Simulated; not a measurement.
# What LaHg (Pm-3m) distorts into

Wanted: the energy along a soft mode of LaHg (Pm-3m) and the structure at the end.

Calculated with an electronic-structure code; DFT PBEsol, scalar-relativistic, plane waves, PAW; PAW set soft_1.

## (1) Set-up

It takes space group Pm-3m (No. 221, cubic). The conventional cell has a = 3.836 Å, b = 3.836 Å, c = 3.836 Å, α = 90.00°, β = 90.00°, γ = 90.00°. Nearest to La lie 8 Hg at 3.32 Å. Nearest to Hg lie 8 La at 3.32 Å. Farther neighbours are not listed.

## (2) Response at finite wavevector

The cell comes from relaxations at this level that are not shown. Stability and thermal properties need the whole zone. Linear response on a 4×4×4 q mesh gives force constants as far as a supercell of that size would.

File input.yaml:

```yaml
crystal:
  lattice:
    - [3.836386976, 0.0, 0.0]
    - [0.0, 3.836386976, 0.0]
    - [0.0, 0.0, 3.836386976]
  atoms:
    - { symbol: La, position: [0.5, 0.5, 0.5] }
    - { symbol: Hg, position: [0.0, 0.0, 0.0] }
kpoints:
  mp_grid: { grid: [12, 12, 12] }
hamiltonian:
  xc: pbesol
  pseudopotentials: { kind: paw, paw: { folder: soft_1 }, xc_functional: pbe }
scf:
  occupations: { method: methfessel_paxton, width: 0.2 }
output:
  eigenvalues: true
phonons:
  method: dfpt
  qmesh: [4, 4, 4]
  temperatures: { t_max: 1000, t_step: 50 }
  qpath:
    path:
      - [[0.0, 0.0, 0.0], [0.0, 0.5, 0.0], [0.5, 0.5, 0.0], [0.0, 0.0, 0.0], [0.5, 0.5, 0.5], [0.0, 0.5, 0.0]]
      - [[0.5, 0.5, 0.5], [0.5, 0.5, 0.0]]
    npoints: 10
```

The run is started by

```
> dft run input.yaml --threads 4 --pin off --max-ram 10240MiB --backend cpu --events-out ev --progress --plain --runs-dir out
```

Numbers of over 12 decimals in the logs are rounded to 6 here.

Log:

```text
Engine: dft, x86_64-unknown-linux-gnu
Pseudopotentials: kind: paw
Pseudopotential: La, paw, valence charge 11, recommended cutoff 420 eV (normal), soft_1/La.paw
Pseudopotential: Hg, paw, valence charge 20, recommended cutoff 420 eV (normal), soft_1/Hg.paw
Functional definition: PBEsol
  exchange = pbesol_x
  correlation = pbesol_c
Crystal: 2 atoms, lattice volume = 56.463 Å³
Basis set: ecut = 420 eV, 1141 PW (Γ), exchange–correlation on 54×54×54 points (8 copies of the dense FFT grid, shifted against one another)
Bands: 20, of which v1, the nominal top of the filled ones, is band 16 counted from 1 (15 counted from 0)
Symmetry: 48 space group operations
k-points: 84 of 1728
Non-local potential: La, projectors of the file, l = 0: 3, l = 1: 2, l = 2: 2, l = 3: 3
Non-local potential: Hg, projectors of the file, l = 0: 3, l = 1: 2, l = 2: 2, l = 3: 1
PAW form: soft (Blöchl's): semilocal exchange-correlation on the pseudo side does not see the compensation charge
PAW frozen core: La, regenerated for the run's functional, and the local potential with it (the file was generated under x = pbe(κ = 0.804, μ = 0.219515), c = pbe(β = 0.066725))
PAW frozen core: Hg, regenerated for the run's functional, and the local potential with it (the file was generated under x = pbe(κ = 0.804, μ = 0.219515), c = pbe(β = 0.066725))
PAW one-centre angular grid: La, 590 points (default); XC on 64 Gauss nodes
PAW one-centre angular grid: Hg, 590 points (default); XC on 64 Gauss nodes
Initial density: superposition of atomic densities (chi_scale 0.1, normalization cell, long waves kept (reshape's long-wave potential 0.00 eV rms))
Initial wavefunctions: pseudopotential atomic-orbital guess
Functional: x = pbesol(κ = 0.804, μ = 0.123457), c = pbesol(β = 0.046)
SCF iter   1: F=—  HF=-19835.868293 eV  |F-HF|=—  |Δ(HF+E_count)|=         —  Δρ=1.19e-1  dr2=1.61e1  ethr=3.10e-3  ⟨swp⟩=6.0  Hψ=23181  notcnv=0  defer=29
automatic band count: the SCF goes on with 24 bands, as 20 were too few: the levels above may hold too much charge
automatic band count: the SCF goes on with 32 bands, as 24 were too few: they end inside the smearing window of the response
preconditioner: auto → Kerker (q_TF=auto, 2.469 Å⁻¹)  [metal: Δε(μ)=0.004 eV  Ē_g=11.211 eV  σ=0.200 eV  W_gap=0.01  n_scr=18 (ndim 8)  ℏωp=22.6 eV  f_vac=0.000  D(μ)=3.97/eV (n_scr^D=32)]
SCF iter   2: F=—  HF=-19833.920518 eV  |F-HF|=—  |Δ(HF+E_count)|=    1.95e0  S|Δr|=    0.00e0  Δρ=6.65e-2  dr2=5.85e0  ethr=3.10e-3  ⟨swp⟩=2.0  Hψ=5035  notcnv=0  defer=320
SCF iter   3: F=—  HF=-19832.833740 eV  |F-HF|=—  |Δ(HF+E_count)|=    1.09e0  S|Δr|=    0.00e0  Δρ=3.38e-2  dr2=1.21e0  ethr=3.10e-3  ⟨swp⟩=2.3  Hψ=4972  notcnv=0  defer=324
SCF iter   4: F=—  HF=-19832.577719 eV  |F-HF|=—  |Δ(HF+E_count)|=   2.56e-1  S|Δr|=    0.00e0  Δρ=1.38e-2  dr2=1.18e-1  ethr=3.10e-3  ⟨swp⟩=2.3  Hψ=4179  notcnv=0  defer=329
SCF iter   5: F=—  HF=-19832.537606 eV  |F-HF|=—  |Δ(HF+E_count)|=   4.01e-2  S|Δr|=    0.00e0  Δρ=3.32e-3  dr2=7.82e-3  ethr=3.79e-4  ⟨swp⟩=2.0  Hψ=4271  notcnv=0  defer=386
SCF iter   6: F=—  HF=-19832.534658 eV  |F-HF|=—  |Δ(HF+E_count)|=   2.95e-3  S|Δr|=    0.00e0  Δρ=5.70e-4  dr2=2.37e-4  ethr=2.52e-5  ⟨swp⟩=2.0  Hψ=4008  notcnv=0  defer=386
SCF iter   7: F=—  HF=-19832.534615 eV  |F-HF|=—  |Δ(HF+E_count)|=   4.24e-5  S|Δr|=    0.00e0  Δρ=1.04e-4  dr2=7.28e-6  ethr=7.66e-7  ⟨swp⟩=2.0  Hψ=3068  notcnv=0  defer=386
SCF iter   8: F=—  HF=-19832.534599 eV  |F-HF|=—  |Δ(HF+E_count)|=   1.58e-5  S|Δr|=    0.00e0  Δρ=2.08e-5  dr2=2.69e-7  ethr=2.35e-8  ⟨swp⟩=2.0  Hψ=3351  notcnv=0  defer=386
SCF iter   9: F=—  HF=-19832.534601 eV  |F-HF|=—  |Δ(HF+E_count)|=   2.14e-6  S|Δr|=    0.00e0  Δρ=3.03e-6  dr2=4.10e-9  ethr=8.68e-10  ⟨swp⟩=2.0  Hψ=3344  notcnv=0  defer=387
SCF iter  10: F=—  HF=-19832.534601 eV  |F-HF|=—  |Δ(HF+E_count)|=  2.91e-10  S|Δr|=    0.00e0  Δρ=5.09e-7  dr2=1.29e-10  ethr=1.32e-11  ⟨swp⟩=2.0  Hψ=3409  notcnv=0  defer=387
SCF iter  11: F=—  HF=-19832.534601 eV  |F-HF|=—  |Δ(HF+E_count)|=  1.09e-11  S|Δr|=    0.00e0  Δρ=1.48e-7  dr2=1.35e-11  ethr=1.00e-12  ⟨swp⟩=13.1  Hψ=13807  notcnv=0
SCF iter  12: F=-19832.534601 eV  HF=-19832.534601 eV  |F-HF|=7.28e-12  |Δ(HF+E_count)|=  1.82e-11  S|Δr|=    0.00e0  Δρ=2.70e-8  dr2=3.55e-13  ethr=1.00e-12  ⟨swp⟩=5.0  Hψ=8019  notcnv=0
SCF 1 converged in 12 iterations: F = -19832.534601 eV  dr2 = 3.55e-13
  greatest PAW one-centre occupation: 1.000 electrons in one spin orbital (limit 2), on the Hg atom at site 1 (counted from 0), in its partial waves of l = 0
phonons: the bands overlap, so this run is a metal and interpolates without the dipole-dipole term. If the crystal is really an insulator or semiconductor, its LO-TO splitting is missing
NSCF: frozen V_eff on 84 k-points
NSCF: frozen V_eff on 196 k-points
DFPT response loops at q = (0, 0, 0) (fractional): preconditioner auto → Kerker (q_TF=auto, 2.469 Å⁻¹) (partly filled bands, converged f_vac=0.000); β = 1.00, the filter's whole step (`scf.mixing.beta` (0.50) is not read by the response loops under this deck's `scf.mixing.preconditioner`; to damp them name `kerker` or `kerker_dos`, under which they read `scf.mixing.beta`, and type it under 1.00, their step now; both keys bind the ground state too); Broyden in place of MSR1
NSCF: frozen V_eff on 1176 k-points
DFPT response loops at q = (0, 0, 0.25) (fractional): mixed as the last ones told, above
NSCF: frozen V_eff on 686 k-points
DFPT response loops at q = (0, 0, -0.5) (fractional): mixed as the last ones told, above
NSCF: frozen V_eff on 2016 k-points
DFPT response loops at q = (0, 0.25, 0.25) (fractional): mixed as the last ones told, above
NSCF: frozen V_eff on 1176 k-points
DFPT response loops at q = (0, 0.25, -0.5) (fractional): mixed as the last ones told, above
NSCF: frozen V_eff on 686 k-points
DFPT response loops at q = (0, -0.5, -0.5) (fractional): mixed as the last ones told, above
NSCF: frozen V_eff on 1872 k-points
DFPT response loops at q = (0.25, 0.25, 0.25) (fractional): mixed as the last ones told, above
NSCF: frozen V_eff on 2016 k-points
DFPT response loops at q = (0.25, 0.25, -0.5) (fractional): mixed as the last ones told, above
NSCF: frozen V_eff on 1176 k-points
DFPT response loops at q = (0.25, -0.5, -0.5) (fractional): mixed as the last ones told, above
NSCF: frozen V_eff on 392 k-points
DFPT response loops at q = (-0.5, -0.5, -0.5) (fractional): mixed as the last ones told, above
SCF converged after 12 iterations
Stability not checked: this state was not tested for a lower state beside it, because cold or Methfessel-Paxton smearing, or corrected tetrahedra, fill the levels in a way that the test cannot read (fill_not_monotonic; see scf.lower_state_search)
Free energy (F): -19832.534601 eV
Harris-Foulkes:  -19832.534601 eV  (|F-HF|=7.28e-12)
Internal energy: -19832.528291 eV  (E = F + TS)
E sigma→0 (E₀):  -19832.533024 eV
Entropy (-TS):   -0.006310 eV (-3.155 meV/atom)
Fermi energy:    13.762991 eV
--- Per-component energies (eV) ---
  E_band       = -438.882371
  E_kinetic    = 761.579628
  E_local      = -3230.105143  (includes V_loc(G=0)·N_el)
  E_nonlocal   = 173.618170
  E_hartree    = 1390.991364
  E_xc         = -351.809661
  E_vxc        = -395.095292  (∫ρ·V_xc dr)
  E_paw        = -15140.869894  (= ΣΔE_a)
  E_vpaw       = -530.862915  (= ΣTr[D̂ρ^β])
  E_aug_tail   = 0.000432  (compensation charges beyond the density's cutoff)
  E_ewald      = -3436.430934
  E_core_change = 0.497746  (= ΣΔE_core)
  E_smearing   = -0.006310  (= −TS)
  E_closure    = 0.000000  (closes the sum)
  Σ components = -19832.534601   (vs F -19832.534601, Δ=0.00e0)
--- Band table (eV; the first three rows and the last of 84) ---
  k-point 0: bands = [... 12 lower, 6.5821, 6.6536, 13.7042, 13.7042, 15.2186, 15.2186, 15.2186, 15.3256, ... 12 higher]
  k-point 1: bands = [... 12 lower, 6.5847, 6.7654, 13.6945, 13.7403, 15.1538, 15.2092, 15.2092, 15.3208, ... 12 higher]
  k-point 2: bands = [... 12 lower, 6.5917, 7.0866, 13.6676, 13.7099, 15.0056, 15.1707, 15.1707, 15.3077, ... 12 higher]
  k-point 83: bands = [... 12 lower, 6.9392, 10.9572, 11.5490, 11.5490, 11.5490, 15.3600, 15.3600, 15.3600, ... 12 higher]
--- Phonons (Γ-DFPT): 2 representative perturbations + reference (Σ response iterations 6) ---
  ASR residual: 4.692e-5 → 0.000e0 eV/Å²; symmetrization residual: 2.475e-5 eV/Å²
  ASR residual per site (eV/Å²): 2.90e-5 4.69e-5
  Γ frequencies (cm⁻¹): 0.00 0.00 0.00 80.63 80.63 80.63
--- Phonons (arbitrary-q DFPT): 10 irreducible q on the 4×4×4 mesh ---
  q = [0.0000, 0.0000, 0.0000] (star 1, of the zone-centre solve; hermiticity 2.52e-5, symmetrization 3.49e-11): -0.00 0.00 0.00 80.63 80.63 80.63
  q = [0.0000, 0.0000, 0.2500] (star 6, 4 solved perturbations in 1848 linear systems a pass and spin channel, the states on 588 of 1728 k-point pairs; hermiticity 1.75e-5, symmetrization 6.34e-12): 33.17 33.17 47.77 77.53 77.53 85.74
  q = [0.0000, 0.0000, -0.5000] (star 3, 4 solved perturbations in 1078 linear systems a pass and spin channel, the states on 343 of 1728 k-point pairs; hermiticity 1.32e-13, symmetrization 4.57e-12): 53.75 53.75 64.54 71.79 71.79 89.78
  q = [0.0000, 0.2500, 0.2500] (star 12, 4 solved perturbations in 3108 linear systems a pass and spin channel, the states on 1008 of 1728 k-point pairs; hermiticity 1.64e-5, symmetrization 4.25e-13): 14.88 40.91 56.24 71.69 85.67 88.97
  q = [0.0000, 0.2500, -0.5000] (star 12, 6 solved perturbations on 588 of 1728 k-point pairs; hermiticity 1.71e-5, symmetrization 1.69e-13): 29.42 37.25 54.49 63.43 94.24 100.02
  q = [0.0000, -0.5000, -0.5000] (star 3, 4 solved perturbations in 1078 linear systems a pass and spin channel, the states on 343 of 1728 k-point pairs; hermiticity 2.02e-5, symmetrization 9.59e-13): -25.08 -25.08 51.56 57.60 103.54 103.54
  q = [0.2500, 0.2500, 0.2500] (star 8, 2 solved perturbations on 936 of 1728 k-point pairs; hermiticity 1.05e-5, symmetrization 6.71e-12): 38.88 38.88 43.53 88.24 88.24 88.35
  q = [0.2500, 0.2500, -0.5000] (star 12, 4 solved perturbations in 3108 linear systems a pass and spin channel, the states on 1008 of 1728 k-point pairs; hermiticity 1.25e-5, symmetrization 1.55e-12): 19.25 40.89 53.61 85.56 90.79 101.98
  q = [0.2500, -0.5000, -0.5000] (star 6, 4 solved perturbations in 1848 linear systems a pass and spin channel, the states on 588 of 1728 k-point pairs; hermiticity 1.47e-5, symmetrization 1.68e-13): 34.71 34.71 56.81 75.41 106.73 106.73
  q = [-0.5000, -0.5000, -0.5000] (star 1, 2 solved perturbations on 196 of 1728 k-point pairs; hermiticity 2.02e-13, symmetrization 1.18e-11): 57.02 57.02 57.02 107.75 107.75 107.75
  sum rule: each row above includes the acoustic sum rule's correction from the zone centre's row sums; it moved no ω² by more than (0.25 cm⁻¹)²
  mesh force constants: q→R imaginary residual 3.57e-18; ASR residual 4.692e-5 → 0.000e0 eV/Å²; symmetrization residual 8.882e-16 eV/Å²
  interpolated dispersion: 62 rows × 6 modes
  density of states and harmonic sums: on the 16×16×16 q-mesh, interpolated from the force constants of a 4×4×4 supercell (no non-analytic term)
  largest difference from the sums on the solved wave vectors: F 2.10e-2 eV, S 2.48e-5 and C_V 4.06e-6 eV/K
  zero-point energy: 0.023368 eV/cell   skipped modes (ω ≤ 0): 26, of them read as no rigid motion or as one in doubt: 23 (9.521e-2 modes/cell left out, lowest -25.08 cm⁻¹)   left out of the sums: 1.60e-2 of the cell's modes: C_V's classical limit lies that fraction below 3 k_B per atom; for a crystal, a wire or a layer, F and S can be off by more, and a phonons.interpolated_qmesh denser along its periods is the remedy for the sampling
```

Wall time 5.7 min (4 threads of AMD EPYC 9R14 (Zen 4), shared host); peak memory 3.6 GiB; 21 min of CPU time.

The column dr2 measures how far the density is from self-consistency, as an energy; F and HF (Harris–Foulkes) agree once it is small.

Numbers from this step:

- volume per atom: 28.23 Å³
- gap on the k-mesh: 0 eV
- sum-rule residual before enforcement: 4.69e-5 eV/Å²
- lowest frequency on the path: -25.08 cm⁻¹
- point group: m-3m
- highest frequency on the path or at a solved wavevector: 107.8 cm⁻¹
- highest optical mode at the zone centre (no LO-TO term): 80.63 cm⁻¹
- lowest optical zone-centre mode: 80.63 cm⁻¹
- lowest mode on the q mesh (acoustic modes at Γ apart): -25.08 cm⁻¹

Frequencies (cm⁻¹) solved at each irreducible wavevector; negative means imaginary. Frequencies by wavevector, by row:

```
q in reciprocal lattice units  star  mode 1  mode 2  mode 3  mode 4  mode 5  mode 6
                        0 0 0     1       0       0       0    80.6    80.6    80.6
                     0 0 0.25     6    33.2    33.2    47.8    77.5    77.5    85.7
                     0 0 -0.5     3    53.8    53.8    64.5    71.8    71.8    89.8
                  0 0.25 0.25    12    14.9    40.9    56.2    71.7    85.7      89
                  0 0.25 -0.5    12    29.4    37.2    54.5    63.4    94.2     100
                  0 -0.5 -0.5     3   -25.1   -25.1    51.6    57.6   103.5   103.5
               0.25 0.25 0.25     8    38.9    38.9    43.5    88.2    88.2    88.3
               0.25 0.25 -0.5    12    19.2    40.9    53.6    85.6    90.8     102
               0.25 -0.5 -0.5     6    34.7    34.7    56.8    75.4   106.7   106.7
               -0.5 -0.5 -0.5     1      57      57      57   107.8   107.8   107.8
```

Interpolated from a 4×4×4 q mesh. The phonon branches at the labelled points (cm⁻¹):

```
    point  branch 1  branch 2  branch 3  branch 4  branch 5  branch 6
        Γ         0         0         0        81        81        81
  halfway        33        33        48        78        78        86
        X        54        54        64        72        72        90
  halfway        29        37        54        63        94       100
        M       -25       -25        52        58       104       104
  halfway        15        41        56        72        86        89
        Γ         0         0         0        81        81        81
  halfway        39        39        44        88        88        88
        R        57        57        57       108       108       108
  halfway        19        41        54        86        91       102
        X        54        54        64        72        72        90
jump to R        57        57        57       108       108       108
  halfway        35        35        57        75       107       107
        M       -25       -25        52        58       104       104
```

The phonon branches as a text plot (rows in cm⁻¹):

```
    105 |            ****                   ********      *******
     99 |          ****  **                **    ** ***
     94 |         *        **            **       **   **  *
     88 |   ****** *         *          *          ***   *
     83 |***      *           **********            ****    *
     77 | *****  *            ***   ***               ***    *
     72 |      ***           *                          **
     66 |      ** **      ***                            *
     61 |     *  *  *** **                                    **
     55 |    * ******* *     **      ***    *********************
     50 |   *     *   *******  *           *     *     *   *    *
     44 |     *    *       **           *** *     ** ***    *
     39 |    *     *      *  *      *   *         * *
     33 |  **                 * *      * ***          *      *
     28 |           *          *                   *
     22 | **                       * **             **
     16 |           **   *   *****  *
     11 |**                **   ** *                          *
      5 |*                       *
      0 |                         *
     -6 |
    -11 |            **   *
    -17 |               **                                     *
    -22 |             ***                                       *
         Γ      X      M          Γ            R        X|R     M
```

Symmetry leaves 10 wavevectors to solve. The lowest mode among them, the acoustic zeros apart, lies at q = (0, -0.5, -0.5) and is imaginary, 25.1i cm⁻¹, so the energy falls along it.

## (3) The mode frozen in, largest atomic shift 0 Å

The mode followed lies at q = (0, -0.5, -0.5) with frequency 25.1i cm⁻¹ and is 2-fold degenerate, the softest among the wavevectors solved. At small amplitude the distorted cell has space group no. 51 by a symmetry search on the positions. The undistorted cell that holds it gives the zero of energy on the same k mesh.

System of this step: LaHg. The structure is cubic, space group Pm-3m (No. 221). Conventional cell: a = 3.836 Å, b = 3.836 Å, c = 3.836 Å, α = 90.00°, β = 90.00°, γ = 90.00°. Nearest to La lie 8 Hg at 3.32 Å. Nearest to Hg lie 8 La at 3.32 Å. Farther neighbours are not listed.

input.yaml, the sections that differ from step 2:

```yaml
crystal:
  lattice:
    - [-3.836386976, 0.0, 0.0]
    - [0.0, -3.836386976, -3.836386976]
    - [0.0, -3.836386976, 3.836386976]
  atoms:
    - { symbol: La, position: [0.5, 0.0, 0.5] }
    - { symbol: La, position: [0.5, 0.5, 0.0] }
    - { symbol: Hg, position: [0.0, 0.5, 0.5] }
    - { symbol: Hg, position: [0.0, 0.0, 0.0] }
kpoints:
  mp_grid: { grid: [12, 8, 8] }
output:
  forces: true
  stress: true
  eigenvalues: true
# hamiltonian, scf: as in step 2
# phonons: removed
```

Log:

```text
[...]
Crystal: 4 atoms, lattice volume = 112.927 Å³
Basis set: ecut = 420 eV, 2233 PW (Γ), exchange–correlation on 54×80×80 points (8 copies of the dense FFT grid, shifted against one another)
Bands: 38, of which v1, the nominal top of the filled ones, is band 31 counted from 1 (30 counted from 0)
Symmetry: 32 space group operations
[...]
k-points: 105 of 768
[...]
k-point 0: bands = [... 27 lower, 8.9085, 13.7028, 13.7037, 13.9907, 13.9907, 14.3503, 15.2062, 15.2158, ... 10 higher]
  k-point 1: bands = [... 27 lower, 8.9137, 13.5101, 13.7064, 13.7391, 14.0224, 14.6697, 15.1264, 15.1942, ... 10 higher]
  k-point 2: bands = [... 27 lower, 8.8855, 12.9575, 13.6942, 13.8402, 14.0974, 14.7952, 14.8111, 15.1581, ... 10 higher]
  k-point 104: bands = [... 27 lower, 8.9085, 13.9907, 13.9907, 13.9937, 13.9937, 14.3526, 14.3526, 15.2061, ... 10 higher]
[key lines of the parts left out:]
SCF converged after 9 iterations
Free energy (F): -39665.067660 eV
Fermi energy:    13.757263 eV
P = ⅓ Tr σ = 0.0012 GPa (0.012 kbar)
```

It took 5.1 s on 4 threads; peak memory 0.76 GiB.

Numbers from this step:

- pressure: 0.001195 GPa
- energy from the undistorted cell: 0 meV/atom

The run ends at a pressure of 0.00 GPa.

(Continued in part 2 of 3.)

[Logs are printed without paths, hosts, clocks, repeated set-up lines and the standing remarks that a program may print on its own settings, such as how far it seeks lower states.]

[Hosts, paths, dates, database ids (printed as entryN), source tags and the programs' standing remarks are cut or masked in the printed files.]
